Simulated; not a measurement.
**AlH3 (R-3c): G0W0 under other settings**

A base run on AlH3 (R-3c), then changed inputs.

Program: an electronic-structure code. Level of theory: G0W0 on PBE, plane waves, PAW. Results are calculated unless marked as measured.

## (1) Set-up

The structure is trigonal, space group R-3c (No. 167). The conventional cell has a = 4.449 Å, b = 4.449 Å, c = 11.804 Å, α = 90.00°, β = 90.00°, γ = 120.00°. Al has 6 H at 1.72 Å nearest. Nearest to H lie 2 Al at 1.72 Å. Farther neighbours are not listed.

The cell and positions come from the Crystallography Open Database and are kept as given unless a step says otherwise. The default PAW set here is soft_2. Its files were made with PBE.

## (2) The base run: 4×4×4 mesh, 153 empty bands, screening to 100 eV

G0W0 replaces the xc potential by the self-energy, built once from these orbitals. Only a window of levels is corrected, while the sums run over the empty bands that the input names.

input.yaml

```yaml
crystal:
  lattice:
    - [2.22465, 1.2844022764, 3.9345666667]
    - [-2.22465, 1.2844022764, 3.9345666667]
    - [0.0, -2.5688045527, 3.9345666667]
  atoms:
    - { symbol: Al, position: [0.0, 0.0, 0.0] }
    - { symbol: Al, position: [0.5, 0.5, 0.5] }
    - { symbol: H, position: [0.878, 0.622, 0.25] }
    - { symbol: H, position: [0.25, 0.878, 0.622] }
    - { symbol: H, position: [0.622, 0.25, 0.878] }
    - { symbol: H, position: [0.122, 0.378, 0.75] }
    - { symbol: H, position: [0.75, 0.122, 0.378] }
    - { symbol: H, position: [0.378, 0.75, 0.122] }
kpoints:
  mp_grid: { grid: [4, 4, 4] }
hamiltonian:
  xc: pbe
scf:
  occupations: { method: fixed }
gw:
  n_empty_bands: 153
  ecut_chi: 100.0
  qp_bands: [v2, c2]
  qp_kpoints: band_edges
  screening: { model: contour_deformation }
```

On the command line:

```sh
dft run input.yaml --threads 3 --pin off --max-ram 64512MiB --backend cuda --events-out ev --progress --plain --runs-dir out --devices 1 --max-vram 24GiB  # rebuilt from the run's record
```

Numbers of over 12 decimals in the logs are rounded to 6 here.

Output:

```text
GPUs: using 1 of 1 available (devices: 1).
Engine: dft, x86_64-unknown-linux-gnu
Pseudopotentials: kind: paw
Pseudopotential: Al, paw, valence charge 3, recommended cutoff 420 eV (normal), Al.paw
Pseudopotential: H, paw, valence charge 1, recommended cutoff 420 eV (normal), H.paw
Functional definition: PBE
  parameter kappa = 0.804
  parameter beta = 0.066725
  exchange = pbe_x(kappa = kappa, mu = beta*pi^2/3)
  correlation = pbe_c(beta = beta)
device memory: the entry about to start is reckoned to put 0.5 GiB on a device that reports 61.9 GiB free (of which the cap on the GPU budget leaves the run 24.0 GiB)
GPU FFT provider: cuFFT
GPU libraries: cuBLAS 13.8.1, cuFFT 12.4.0, cuSOLVER 12.3.2
Crystal: 8 atoms, lattice volume = 67.454 Å³
Basis set: ecut = 420 eV, 1309 PW (Γ)
Bands: 14, of which v1, the nominal top of the filled ones, is band 6 counted from 1 (5 counted from 0)
Symmetry: 12 space group operations
Space group: R-3c (ITA 167), of the structure as read, at distance tolerance 4.1e-5 Å
k-points: 13 of 64
Non-local potential: Al, projectors of the file, l = 0: 2, l = 1: 2, l = 2: 1
Non-local potential: H, projectors of the file, l = 0: 2, l = 1: 1
PAW form: soft (Blöchl's): semilocal exchange-correlation on the pseudo side does not see the compensation charge
PAW one-centre angular grid: Al, 110 points (default); XC on 64 Gauss nodes
PAW one-centre angular grid: H, 110 points (default); XC on 64 Gauss nodes
Initial density: superposition of atomic densities (neutral atoms: chi_scale 0, normalization atom), corrected by the library's trained network
Initial wavefunctions: pseudopotential atomic-orbital guess
GPU buffer pool allocated for 32768 grid points (all kernels)
GPU transforms: local potential and band sums: pruned to the plane-wave sphere, on 32×32×32
Functional: x = pbe(κ = 0.804, μ = 0.219515), c = pbe(β = 0.066725)
SCF iter   1: F=—  HF=-1170.254984 eV  |F-HF|=—  |Δ(HF+E_count)|=         —  Δρ=6.62e-4  dr2=1.24e-4  ethr=1.77e-3  ⟨swp⟩=4.3  Hψ=953  notcnv=0  defer=61
preconditioner: auto → none  [insulator: Δε(μ)=2.309 eV  Ē_g=11.342 eV  n_scr=14 (ndim 8)  ℏωp=15.7 eV  f_vac=0.000  ε∞_Penn≈2.9]
SCF iter   2: F=—  HF=-1170.255825 eV  |F-HF|=—  |Δ(HF+E_count)|=   8.41e-4  Δρ=3.47e-4  dr2=2.81e-5  ethr=1.04e-6  ⟨swp⟩=2.2  Hψ=388  notcnv=0  defer=78
SCF iter   3: F=—  HF=-1170.256042 eV  |F-HF|=—  |Δ(HF+E_count)|=   2.16e-4  Δρ=5.18e-5  dr2=1.08e-6  ethr=2.34e-7  ⟨swp⟩=2.0  Hψ=259  notcnv=0  defer=76
SCF iter   4: F=—  HF=-1170.256043 eV  |F-HF|=—  |Δ(HF+E_count)|=   1.77e-6  Δρ=1.69e-5  dr2=1.33e-7  ethr=8.97e-9  ⟨swp⟩=2.1  Hψ=235  notcnv=0  defer=78
iter 5 did not close the SCF: its close was put off for the readings that it lacked (scf_convergence_deferred on its scf_iter line)
[...]
E_hartree    = 24.366419
  E_xc         = -134.927756
  E_vxc        = -129.580006  (∫ρ·V_xc dr)
  E_paw        = -937.865058  (= ΣΔE_a)
  E_vpaw       = -11.288720  (= ΣTr[D̂ρ^β])
  E_aug_tail   = -0.007770  (compensation charges beyond the density's cutoff)
  E_ewald      = -189.159750
  E_smearing   = -0.000000  (= −TS)
  E_closure    = 0.000000  (closes the sum)
  Σ components = -1170.256043   (vs F -1170.256043, Δ=0.00e0)
--- Band table (eV; the first three rows and the last of 13) ---
  k-point 0: bands = [... 2 lower, -0.6710, -0.6710, 1.0115, 1.0115, 3.3851, 7.0944, 7.0974, 7.0974, ... 4 higher]
  k-point 1: bands = [... 2 lower, -1.0492, -0.7496, 0.3592, 0.5970, 4.4305, 6.2266, 7.1182, 7.5975, ... 4 higher]
  k-point 2: bands = [... 2 lower, -0.6035, -0.6035, -0.2622, -0.2622, 5.1239, 5.1239, 8.7931, 8.7931, ... 4 higher]
  k-point 12: bands = [... 2 lower, -0.1575, -0.1575, -0.1575, -0.1575, 6.0159, 6.0159, 9.5342, 9.5342, ... 4 higher]
--- G₀W₀: contour deformation, 6 samples at zero and on the imaginary axis and 2 off it, 64 q-points, 153 empty bands' worth ---
  eigenvalues of the whole cell's RPA ε∞ on this k-mesh (on a slab, of 1 + 4πα/V) = 4.0887, 4.0887, 4.2948; static W/v taken at q = 0 is 0.240725
  bands read: the sum over 159 bands ends inside a degenerate multiplet in 3 slots, whose members it reads at an even weight; the widest, k=12: bands 157 to 160 (counted from 1) at 3/4 each
  gw.qp_kpoints: band_edges: 11 of 13 stored k-points solved, in 1 pass; an edge of the gap read off the rows below is read off those points alone
    valence top: of the k-points left out ik 7 came nearest to being solved in a further pass, in band 5 (counted from 1, as in the quasiparticle table): it holds the edge there only if its correction is more favourable than any solved in that band by at least 0.504 eV; those differ by 0.111 eV
    conduction bottom: of the k-points left out ik 7 came nearest to being solved in a further pass, in band 7 (counted from 1, as in the quasiparticle table): it holds the edge there only if its correction is more favourable than any solved in that band by at least 1.164 eV; those differ by 0.380 eV
    ik  band        ε_KS         Σx   Σc(E_QP)       V_xc       Z   E_QP_lin       E_QP  E_QP is
     0     5      1.0115   -15.6881     2.3288   -12.1361  0.7750    -0.2307    -0.2116  root
     0     6      1.0115   -15.6881     2.3288   -12.1361  0.7750    -0.2307    -0.2116  root
     0     7      3.3851    -8.1079    -3.5063   -12.4391  0.8043     4.2156     4.2100  root
     0     8      7.0944    -3.5627    -4.0555    -8.0833  0.8120     7.5618     7.5594  root
     1     5      0.3592   -15.7821     2.4807   -12.0647  0.7694    -0.8990    -0.8774  root
     1     6      0.5970   -15.8429     2.4123   -12.2030  0.7718    -0.6508    -0.6305  root
     1     7      4.4305    -7.4412    -3.6443   -11.8464  0.8032     5.1967     5.1914  root
     1     8      6.2266    -5.6891    -3.9675   -10.3318  0.8034     6.9068     6.9019  root
[...]
12     5     -0.1575   -16.1161     2.6479   -12.2169  0.7641    -1.4329    -1.4088  root
    12     6     -0.1575   -16.1161     2.6479   -12.2169  0.7641    -1.4329    -1.4088  root
    12     7      6.0159    -5.9774    -3.9762   -10.6609  0.8042     6.7286     6.7232  root
    12     8      6.0159    -5.9774    -3.9762   -10.6609  0.8042     6.7286     6.7232  root
[key lines of the parts left out:]
SCF converged after 6 iterations
Free energy (F): -1170.256043 eV
Fermi energy:    1.080463 eV
```

Elapsed: 3.7 s, on 1 × NVIDIA H100 80GB HBM3 (shared by 3 runs) with 3 threads of AMD EPYC 7R13 (Zen 3), shared host; peak memory 1.1 GiB; 5.4 s of CPU time.

Reading the cycles: dr2 is the Hartree energy of the density residual (eV), the measure of convergence; HF is the Harris–Foulkes estimate of the energy, which meets the free energy F at convergence.

Numbers from this step:

| Property | Result |
| --- | --- |
| bands summed | 159 |
| RPA ε∞ on this mesh (eigenvalues) | 4.089, 4.089, 4.295 |
| plane waves in the screening matrix | 157 |
| q-points in the mesh | 64 |
| G0W0 gap on the mesh | 4.333 eV |
| k of the valence top | 0, 0.25, 0.25 |
| k of the conduction bottom | 0, 0, 0 |
| starting gap on the mesh | 2.305 eV |
| Z at the valence top | 0.7767 |
| Z at the conduction bottom | 0.8043 |
| least direct G0W0 gap on the computed points | 4.422 eV |

The gap on the mesh goes from 2.30 eV to 4.33 eV, a correction of +2.03 eV. Between the two edge states, bare exchange in place of the xc potential would open the gap by 7.78 eV, and correlation takes back 5.75 eV.

## (3) Variant: guard bands

input.yaml, as its differences from that of step 2:

```diff
@@ -21,4 +21,4 @@
 gw:
-  n_empty_bands: 153
-  ecut_chi: 100.0
+  n_empty_bands: 109
+  ecut_chi: 80
   qp_bands: [v2, c2]
@@ -26 +26,2 @@
   screening: { model: contour_deformation }
+  n_guard_bands: 0
```

Output:

```text
GPUs: using 1 of 1 available (devices: 1).
[...]
GPU FFT provider: cuFFT
GPU libraries: cuBLAS 13.8.1, cuFFT 12.4.0, cuSOLVER 12.3.2
Crystal: 8 atoms, lattice volume = 67.454 Å³
Basis set: ecut = 420 eV, 1309 PW (Γ)
Bands: 14, of which v1, the nominal top of the filled ones, is band 6 counted from 1 (5 counted from 0)
[... 1 set-up line as in the run before ...]
[...]
k-points: 13 of 64
[...]
GPU buffer pool allocated for 32768 grid points (all kernels)
[...]
SCF iter   1: F=—  HF=-1170.254984 eV  |F-HF|=—  |Δ(HF+E_count)|=         —  Δρ=6.62e-4  dr2=1.24e-4  ethr=1.77e-3  ⟨swp⟩=4.3  Hψ=953  notcnv=0  defer=61
[...]
SCF iter   6: F=-1170.256043 eV  HF=-1170.256043 eV  |F-HF|=5.23e-12  |Δ(HF+E_count)|=   1.57e-9  Δρ=1.35e-7  dr2=7.03e-12  ethr=1.05e-11  ⟨swp⟩=5.7  Hψ=1119  notcnv=0
SCF 1 converged in 6 iterations: F = -1170.256043 eV  dr2 = 7.03e-12
[...]
NSCF: frozen V_eff on 13 k-points, pencils in batches of 32, up to order 56
[...]
NSCF: frozen V_eff on 13 k-points
G₀W₀ screening: q 1/13
[... further progress lines ...]
[...]
SCF converged after 6 iterations
Free energy (F): -1170.256043 eV
[...]
Internal energy: -1170.256043 eV  (E = F + TS)
E sigma→0 (E₀):  -1170.256043 eV
Fermi energy:    1.080463 eV
[...]
--- Band table (eV; the first three rows and the last of 13) ---
  k-point 0: bands = [... 2 lower, -0.6710, -0.6710, 1.0115, 1.0115, 3.3851, 7.0944, 7.0974, 7.0974, ... 4 higher]
  k-point 1: bands = [... 2 lower, -1.0492, -0.7496, 0.3592, 0.5970, 4.4305, 6.2266, 7.1182, 7.5975, ... 4 higher]
  k-point 2: bands = [... 2 lower, -0.6035, -0.6035, -0.2622, -0.2622, 5.1239, 5.1239, 8.7931, 8.7931, ... 4 higher]
  k-point 12: bands = [... 2 lower, -0.1575, -0.1575, -0.1575, -0.1575, 6.0159, 6.0159, 9.5342, 9.5342, ... 4 higher]
[...]
0     5      1.0115   -15.6881     2.4422   -12.1361  0.7767    -0.1137    -0.0982  root
     0     6      1.0115   -15.6881     2.4422   -12.1361  0.7767    -0.1137    -0.0982  root
     0     7      3.3851    -8.1079    -3.4549   -12.4391  0.8046     4.2678     4.2614  root
     0     8      7.0944    -3.5627    -4.0203    -8.0833  0.8121     7.5974     7.5946  root
     1     5      0.3592   -15.7821     2.5833   -12.0647  0.7709    -0.7927    -0.7747  root
     1     6      0.5970   -15.8429     2.5187   -12.2030  0.7734    -0.5409    -0.5241  root
     1     7      4.4305    -7.4412    -3.5892   -11.8464  0.8035     5.2526     5.2465  root
     1     8      6.2266    -5.6891    -3.9195   -10.3318  0.8037     6.9555     6.9498  root
[...]
12     5     -0.1575   -16.1161     2.7448   -12.2169  0.7655    -1.3323    -1.3119  root
    12     6     -0.1575   -16.1161     2.7448   -12.2169  0.7655    -1.3323    -1.3119  root
    12     7      6.0159    -5.9774    -3.9307   -10.6609  0.8044     6.7749     6.7687  root
    12     8      6.0159    -5.9774    -3.9307   -10.6609  0.8044     6.7749     6.7687  root
```

It took 6.8 s on 1 × NVIDIA H100 80GB HBM3 (shared by 3 runs) with 3 threads; peak memory 1.1 GiB; 8.9 s of CPU time.

The G0W0 gap on the mesh is 4.274 eV.

Against the base:

| setting | base | variant |
| --- | --- | --- |
| empty bands | 153 | 109 |
| screening cutoff (eV) | 100.0 | 80 |
| n guard bands | - | 0 |

| quantity | variant | base |
| --- | --- | --- |
| starting gap on the mesh | 2.305 | 2.305 |
| G0W0 gap on the mesh | 4.274 | 4.333 |
| least direct G0W0 gap on the computed points | 4.360 | 4.422 |
| Z at the valence top | 0.778 | 0.777 |
| Z at the conduction bottom | 0.805 | 0.804 |

## (4) Summary of results

* base: 4.33 eV, 3.7 s
* guard bands: 4.27 eV, 6.8 s

What this shows: Guard bands: the gap moves by −0.06 eV. The variant differs from the base in empty bands, screening cutoff and n guard bands together, so the change can't be laid to one of them. All runs here use a coarse mesh and modest cutoffs; they test settings and are not final values.

[Paths, hosts, dates, memory and timing lines, banners, echoed tables and standing remarks are left out of the program output.]

[Logs are printed without paths, hosts, clocks, repeated set-up lines and the standing remarks that a program may print on its own settings, such as how far it seeks lower states.]

[Runs of the session that timed out or met a known fault of the program may be left out.]

[Cells called generated may have been cut or substituted from an entry of the Crystallography Open Database or the Materials Project.]

[Hosts, paths, dates, database ids (printed as entryN), source tags and the programs' standing remarks are cut or masked in the printed files.]
